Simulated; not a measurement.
The system is GdCo2Si2, space group I4/mmm.

The structure is tetragonal, space group I4/mmm (No. 139). Conventional cell: a = 3.871 Å, b = 3.871 Å, c = 9.767 Å, α = 90.00°, β = 90.00°, γ = 90.00°. Gd has 10 Si at 3.02 to 3.61 Å and 8 Co at 3.12 Å nearest. Nearest to Co lie 4 Si at 2.26 Å and 4 Co at 2.74 Å and 4 Gd at 3.12 Å. Si has 4 Co at 2.26 Å and 5 Si at 2.55 to 3.60 Å and 5 Gd at 3.02 to 3.61 Å nearest. Farther neighbours are not listed.

```
Gd Co Si
1.0
    -1.93532    1.93532    4.88354
     3.87063   -3.87063    9.76708
     1.93532    1.93532   -4.88354
Gd Co Si
2 4 4
Direct
  0.00000 0.00000 0.00000
  0.00000 0.50000 0.00000
  0.25000 0.37500 0.50000
  0.25000 0.87500 0.50000
  0.75000 0.12500 0.50000
  0.75000 0.62500 0.50000
  0.36952 0.18476 0.00000
  0.36952 0.68476 0.00000
  0.63048 0.31524 0.00000
  0.63048 0.81524 0.00000
```

Computed with an electronic-structure code: PBE with U = 6 eV on Gd f; plane-wave spin-polarised DFT, collinear, PAW, self-consistent single point; PAW set soft_1. Run with cutoff 420 eV, 12×6×12 k-mesh, Fermi-Dirac occupations, smearing width 0.05 eV, search for lower states off, initial order antiferro q=(0,1/2,0) +-+--+, supercell matrix ([1, 0, 0], [0, 2, 0], [0, 0, 1]), start orbitals atoms, PAW set soft 1, starting moments 7 -7 2 -2 -2 2 0 0 0 0 μB. Functional: PBE with U = 6 eV on Gd f. The cell is a computed entry of a database, at its computed volume; whether it is the phase that this substance takes at low temperature was not checked, so the results belong to this structure alone. The program's own search for lower states was off in the run that this rests on. The 4f shell is half filled, so it carries no orbital moment to first order.

Question: What does the calculation give for the site moment?

By Hund's rule a half-filled 4f shell holds seven parallel spins, so Gd carries about 7 μB. Opposed moments of equal size cancel, so the cell has no net moment. Symmetry leaves 3 kinds of site among the 10 atoms, and equivalent atoms carry values of equal size. Of the site moment by atom, the largest in size is 7.06 μB, on Gd1.

Site moment by atom:

```
atom  site moment (μB)
 Gd1              7.06
 Gd2             -7.06
 Co3              0.01
 Co4             -0.01
 Co5             -0.01
 Co6              0.01
 Si7              0.00
 Si8              0.00
 Si9              0.00
Si10              0.00
```

Cost of the run (SCF, PBE+U, spin-polarised, GdCo2Si2, 10 atoms, k-mesh 12×6×12, cutoff 420 eV): 32 s of wall time on 4 threads of AMD EPYC 9R45 (Zen 5), shared host.

[Logs and program files are shortened in this print: banners, set-up blocks, solver, clock and traceback lines can be left out without a mark of their own.]

[Logs are printed without paths, hosts, clocks, repeated set-up lines and the standing remarks that a program may print on its own settings, such as how far it seeks lower states.]

[Hosts, paths, dates, database ids (printed as entryN), source tags and the programs' standing remarks are cut or masked in the printed files.]

[Where a cell is said to come from a database of computed structures, the database is the Materials Project.]
